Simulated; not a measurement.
An input for the program (HfSiO4 (Hafnon)):

```yaml
crystal:
  lattice:
    - [-3.351975, 3.351975, 3.041232]
    - [3.351975, -3.351975, 3.041232]
    - [3.351975, 3.351975, -3.041232]
  atoms:
    - { symbol: Hf, position: [0.75, 0.25, 0.5] }
    - { symbol: Hf, position: [0.0, 0.0, 0.0] }
    - { symbol: Si, position: [0.25, 0.75, 0.5] }
    - { symbol: Si, position: [0.5, 0.5, 0.0] }
    - { symbol: O, position: [0.1355809931, 0.3188063259, 0.8167746672] }
    - { symbol: O, position: [0.0688063259, 0.7520316587, 0.6832253328] }
    - { symbol: O, position: [0.5020316587, 0.3188063259, 0.1832253328] }
    - { symbol: O, position: [0.0688063259, 0.3855809931, 0.3167746672] }
    - { symbol: O, position: [0.6144190069, 0.9311936741, 0.6832253328] }
    - { symbol: O, position: [0.6811936741, 0.8644190069, 0.1832253328] }
    - { symbol: O, position: [0.2479683413, 0.9311936741, 0.3167746672] }
    - { symbol: O, position: [0.6811936741, 0.4979683413, 0.8167746672] }
kpoints:
  mp_grid: { grid: [4, 4, 4] }
hamiltonian:
  xc: pbe
  pseudopotentials: { kind: paw, paw: { folder: soft_1 } }
scf:
  occupations: { method: fixed }
gw:
  n_empty_bands: 484
  ecut_chi: 140
  qp_bands: [v4, c4]
  qp_kpoints: band_edges
  screening: { model: contour_deformation }
```

```sh
dft run input.yaml --threads 2 --pin off --max-ram 73728MiB --backend cuda --events-out ev --progress --plain --runs-dir out --devices 1 --max-vram 13GiB
```

Q: Estimate wall time and host memory on 1 × NVIDIA H100 80GB HBM3 (shared by 6 runs) with 2 threads of AMD EPYC 7R13 (Zen 3), shared host.

It took 35 s; on shared hardware allow 17 s to 69 s. Peak host memory was 2.1 GiB. The sizes that set the cost: 2683 plane waves a state, 13 irreducible k points, 538 bands summed, 521 plane waves in the screening and 10 SCF cycles.

The screening grows as filled bands × empty bands × pairs of k points, times the square of the screening basis for the matrix.

[Paths, hosts, dates, memory and timing lines, banners, echoed tables and standing remarks are left out of the program output.]

[Logs are printed without paths, hosts, clocks, repeated set-up lines and the standing remarks that a program may print on its own settings, such as how far it seeks lower states.]

[Runs of the session that timed out or met a known fault of the program may be left out.]

[Cells called generated may have been cut or substituted from an entry of the Crystallography Open Database or the Materials Project.]

[Hosts, paths, dates, database ids (printed as entryN), source tags and the programs' standing remarks are cut or masked in the printed files.]
